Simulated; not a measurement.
# V_O in CaO (Fm-3m), charge 0, part 2 of 2

How does the lattice of CaO (Fm-3m) respond to V_O at charge 0, and which states lie at the filling edge? The model is a cell of 64 host atoms with 1 O taken out.

Plane-wave PAW DFT, r2SCAN; relaxation and single points of a defect supercell.

So far: The structure; Relaxing the atoms, r2SCAN.

### 3. Levels and charges at this geometry

Level of this step: plane-wave PAW DFT, r2SCAN; single point of a neutral defect supercell on the structure relaxed with r2SCAN; PAW set soft_1.

The relaxed structure is kept and the sampling changed to a 2×2×2 shifted mesh. This run also reports how far each state near the gap is spread.

The sampling is now a 2×2×2 shifted mesh.

Contents of q0.point/input.yaml:

```yaml
crystal:
  checkpoint: "../q0.relax.run"
  host: checkpoint
basis:
  ecutwfc: 500
  xc_grid: 2
hamiltonian:
  xc: r2scan
  pseudopotentials: { kind: paw, paw: { folder: soft_1 } }
kpoints:
  mp_grid: { grid: [2, 2, 2], shift: [0.5, 0.5, 0.5] }
scf:
  occupations: { method: fermi_dirac, width: 0.01 }
  max_iter: 100
output:
  forces: true
  eigenvalues: true
  charged_corrections:
    epsilon: 3.85
    static_epsilon: 16.67
    defect_position: [0.25, 0.5, 0.5]
  eigenstates: { localisation: true }
  populations: true
  band_densities: [{ bands: [v1, v1] }, { bands: [c1, c1] }]
  write_density: true
  write_potential: true
  volumetric_format: npy
  elf: true
checkpoint:
  read: "../q0.relax.run"
  write: "../q0.point.run"
  compress: false
  write_wavefunctions: false
  write_every: 100000
```

Run with:

```console
> dft run input.yaml --threads 4 --pin off --max-ram 15073MiB --backend cpu --events-out ev --progress --plain --runs-dir out
```

Numbers of over 12 decimals in the logs are rounded to 6 here.

The program printed:

```text
[...]
crystal.checkpoint: the structure is that of <dir>, a `relax` run, at its step 5: its result, under r2scan at a charge of 0 e; 63 atoms read, 0 with a starting moment; crystal.structure_sha256 for this input is
[...]
Crystal: 63 atoms, lattice volume = 882.186 Å³
Basis set: ecut = 500 eV, 22335 PW (Γ), exchange–correlation on 144×144×144 points (8 copies of the dense FFT grid, shifted against one another)
Bands: 316, of which v1, the nominal top of the filled ones, is band 253 counted from 1 (252 counted from 0)
Symmetry: 1 space group operations
[...]
k-points: 4 of 8 (time reversal used)
[...]
Stability of the state it starts from, as read at its close in the unpolarized treatment: not read negative (Ritz values of 1 − χ₀K, real part plus size of imaginary part, from 1.0 to 1.5, by its mixing steps under no symmetry)
[...]
SCF iter   5: F=-76037.725710 eV  HF=-76037.725710 eV  |F-HF|=5.06e-9  |Δ(HF+E_count)|=   7.97e-8  Δρ=1.08e-6  dr2=5.97e-9  dr2_τ=6.98e-10  ethr=1.98e-11  ⟨swp⟩=23.5  Hψ=10441  notcnv=0
SCF 1 converged in 5 iterations: F = -76037.725710 eV  dr2 = 5.97e-9
[...]
SCF converged after 5 iterations
Free energy (F): -76037.725710 eV
[...]
Internal energy: -76037.725710 eV  (E = F + TS)
E sigma→0 (E₀):  -76037.725710 eV
Fermi energy:    11.302987 eV
[...]
--- Forces (eV/Å), atoms counted from 1 ---
  atom   1  Ca     0.00154737     0.00181004    -0.00012833
  atom   2  Ca     0.00246162     0.00366234     0.00340395
  [... 9 atoms left out ...]
  atom  12  Ca     0.00948619     0.00113136     0.00853449
  [... 6 atoms left out ...]
  atom  19  Ca     0.00596797     0.01181288     0.00100299
  [... 4 atoms left out ...]
  atom  24  O      0.00015758     0.00506431    -0.00311067
  atom  25  Ca    -0.00002954     0.00888063     0.00806362
  [... 1 atom left out ...]
  atom  27  Ca    -0.00658691    -0.00485360     0.00145360
  atom  28  Ca    -0.00802990     0.00104481    -0.00706419
  [... 1 atom left out ...]
  atom  30  O     -0.00327685     0.00545492     0.00062121
  atom  31  O     -0.00207682     0.00382992     0.00170226
  [... 24 atoms left out ...]
  atom  56  Ca     0.00086594    -0.00527952    -0.00337392
  [... 4 atoms left out ...]
  atom  61  O      0.00249987     0.00523482    -0.00241712
  [... 2 atoms left out ...]
  max |Σ_I F_I| component: 1.31e-1 eV/Å
--- Band table (eV) ---
[...]
[... further k-points left out ...]
--- Löwdin populations: 63 sites ---
  site symbol       q [e]
     0     Ca      8.3388
     1     Ca      8.3394
  [... 9 atoms left out ...]
    11     Ca      8.4818
  [... 6 atoms left out ...]
    18     Ca      8.4818
  [... 4 atoms left out ...]
    23      O      7.3752
    24     Ca      8.4819
  [... 1 atom left out ...]
    26     Ca      8.4819
    27     Ca      8.4818
  [... 1 atom left out ...]
    29      O      7.3752
    30      O      7.3753
  [... 24 atoms left out ...]
    55     Ca      8.4819
  [... 4 atoms left out ...]
    60      O      7.3753
  [... 2 atoms left out ...]
  spilling = 0.019361 (of n_electrons = 506.000000)
--- Band densities, each state counted as filled ---
  window                                       electrons  max residual (eV)  cut levels
  bands: [v1, v1]                               2.000000             2.7e-9           0
  bands: [c1, c1]                               2.000000             2.2e-4           0
```

Run time: 2.4 min. Hardware: 4 threads of Arm Neoverse V2, shared host; peak memory 6 GiB.

Under r2SCAN at a 2×2×2 shifted mesh the largest force component on this structure is 0.01 eV/Å.

From eigenstates.tsv, first k-point; energies on the run's zero. The participation number counts the atoms that a state is spread over, of 63; bands count from 0.

```tsv
spin	band	energy (eV)	occupation	participation	largest share on	share
both	247	6.948	2.00	26.8	O6	0.07
both	248	6.948	2.00	26.8	O5	0.07
both	249	6.963	2.00	30.9	O37	0.04
both	250	7.109	2.00	32.5	O36	0.04
both	251	7.109	2.00	32.5	O37	0.04
both	252	10.595	2.00	8.3	Ca12	0.14
both	253	12.011	0.00	53.5	Ca12	0.03
both	254	12.047	0.00	54.8	Ca19	0.02
both	255	12.048	0.00	54.8	Ca12	0.02
both	256	12.537	0.00	51.9	Ca19	0.03
both	257	12.556	0.00	52.3	Ca9	0.03
```

Under r2SCAN at the first k-point of a 2×2×2 shifted mesh, the highest filled state is spread over 8 of 63 atoms, and the lowest empty one, 1.42 eV above it, is spread over 54 of 63 atoms.

Valence electrons by atom (Löwdin), nearest atoms first, with the excess over far atoms of the same element, which can also hold differences between inequivalent host sites (the log counts sites from 0):

```tsv
atom	distance from the centre (Å)	electrons	excess
Ca28	2.45	8.482	0.144
Ca27	2.45	8.482	0.144
Ca56	2.45	8.482	0.144
Ca25	2.45	8.482	0.144
Ca19	2.45	8.482	0.144
Ca12	2.45	8.482	0.144
O31	3.40	7.375	0.007
O61	3.40	7.375	0.007
```

Smooth density of the highest filled band in the ac plane at fractional y = 0.500, through the centre, with atoms of Ca and O within 0.45 Å of it.

Ten steps, logarithmic in the rise over the least value, from '0' (0.00 Å⁻³) to '9' (0.13 Å⁻³), each cell a mean:
```
000002663000000000001000000
000001331000000000000000000
000001222000000100000000010
000014664100001110000000111
200004774000013211000000123
542025665201454210000000124
651014665101463000000000002
211344554431121000000000001
014677888764100000000000000
215789999875121010000000101
636899999986364541132311454
746899999986476862366632686
646899999986466752254532576
525789999875243221110111223
114678998865100000000000000
102466776653011000000000000
430123333210342000000000002
652026776202563100000000013
321014664101234310000000134
100004774000012210000000122
000013443100001110000000111
000001221000000000000000000
000002552000000000000000000
000002552000000000011100000
```
Columns run along a (9.6 Å), rows up along c (9.6 Å). Atoms in or near the plane, at fractional coordinates: Ca at (0.00, 0.00), Ca at (0.25, 0.24), O at (0.00, 0.25), O at (0.25, 0.00), Ca at (0.99, 0.50), Ca at (0.25, 0.76), O at (0.00, 0.75), Ca at (0.50, 0.00), Ca at (0.75, 0.25), O at (0.50, 0.25), O at (0.75, 0.00), Ca at (0.51, 0.50), Ca at (0.75, 0.75), O at (0.50, 0.75) and more.

Smooth density of the lowest empty band in the ac plane at fractional y = 0.500, through the centre, with atoms of Ca and O within 0.45 Å of it.

Ten steps, logarithmic in the rise over the least value, from '0' (0.07 × 1e-3 Å⁻³) to '9' (9.14 × 1e-3 Å⁻³), each cell a mean:
```
997435775347999864478744689
688654444567878876545456788
267765445677624676642466765
046677777766403567774677653
034579999754303456898986543
631148998411364112699962114
532469999643353235899985323
135678778765312457886887643
156777557776513567652567663
477776556777755776542456776
898765335668989975455545799
986553113556899863478743689
997654224567999974467644699
788765445678877876544456787
267776556777624676641466764
046777657776402567764677653
334579889754323456898986543
631158998520364002699972004
433369999643344335899985433
035679889765403567886887653
156676556766513667652567664
477765335667746776543456776
898644664468989975467655799
985225775225899742489852379
```
Columns run along a (9.6 Å), rows up along c (9.6 Å). Atoms in or near the plane, at fractional coordinates: Ca at (0.00, 0.00), Ca at (0.25, 0.24), O at (0.00, 0.25), O at (0.25, 0.00), Ca at (0.99, 0.50), Ca at (0.25, 0.76), O at (0.00, 0.75), Ca at (0.50, 0.00), Ca at (0.75, 0.25), O at (0.50, 0.25), O at (0.75, 0.00), Ca at (0.51, 0.50), Ca at (0.75, 0.75), O at (0.50, 0.75) and more.

Valence density in the ac plane at fractional y = 0.500, through the centre, with atoms of Ca and O within 0.45 Å of it. It is the smooth field of the valence electrons, not physical close to the nuclei.

Ten even steps from '0' (0.1 e/Å³) to '9' (7.4 e/Å³), each cell a mean:
```
741002662001476200147410026
210000110000122000011100001
000000000000000000000000000
000000110000000000000000000
320002552000133100134310013
941004884001497200268620027
730003663000375100157510015
100000110000011000012100001
000000000000000000000000000
000000000000000000000000000
420000000000244100023200014
841000000001487400169610037
731000000000376300147410026
210000000000122000011100002
000000000000000000000000000
000000000000000000000000000
310001331000133100134310012
941004774001497200268620027
730003774000375200157510015
100001221000011000012100001
000000000000000000000000000
000000000000000000000000000
420001331000244100023200013
851003893001587300169610037
```
Columns run along a (9.6 Å), rows up along c (9.6 Å). Atoms in or near the plane, at fractional coordinates: Ca at (0.00, 0.00), Ca at (0.25, 0.24), O at (0.00, 0.25), O at (0.25, 0.00), Ca at (0.99, 0.50), Ca at (0.25, 0.76), O at (0.00, 0.75), Ca at (0.50, 0.00), Ca at (0.75, 0.25), O at (0.50, 0.25), O at (0.75, 0.00), Ca at (0.51, 0.50), Ca at (0.75, 0.75), O at (0.50, 0.75) and more.

### 4. What came out

```
charge                                                                 : 0
total moment                                                           : none, the run has no spin polarisation
energy gained in the first finished relaxation of this state as set up : 0.72 eV, from the randomly displaced start
largest displacement from the ideal sites                              : 0.05 Å
atoms nearest to the centre                                            : Ca 2.45, Ca 2.45, Ca 2.45, Ca 2.45, Ca 2.45, Ca 2.45 Å
highest filled state at the first k-point                              : spread over 8 of 63 atoms
lowest empty state at the first k-point                                : 1.42 eV above it, spread over 54 of 63 atoms
```

In words: At charge 0 the cell relaxes by 0.72 eV from its start (a figure that depends in part on that start) in its first finished relaxation; after the last one (r2SCAN) atoms stand up to 0.05 Å from the ideal sites; at the first k-point the highest filled state is spread over 8 of 63 atoms and the lowest empty one lies 1.42 eV above it. place-levels (r2SCAN) holds charge 0 at 0 μB, and puts (+1/0) at 3.27 eV and (0/−1) at 4.21 eV (with band filling) above the valence top, with a gap of 4.20 eV. The energy fell by 0.723 eV from the randomly displaced start; against the sites as typed, Ca12 ends farthest off, by 0.05 Å, once the mean shift is taken out. What this leaves open: r2SCAN makes the gap too small and tends to spread out bound carriers.

[Logs are printed without paths, hosts, clocks, repeated set-up lines and the standing remarks that a program may print on its own settings, such as how far it seeks lower states.]

[Hosts, paths, dates, database ids (printed as entryN), source tags and the programs' standing remarks are cut or masked in the printed files.]

[A defect's name tells the site on which it was built; relaxed atoms can leave that site.]

[For some hosts the program warned that the k-mesh of the response run may be too coarse for force constants and the static dielectric constant; such warnings are not shown here.]
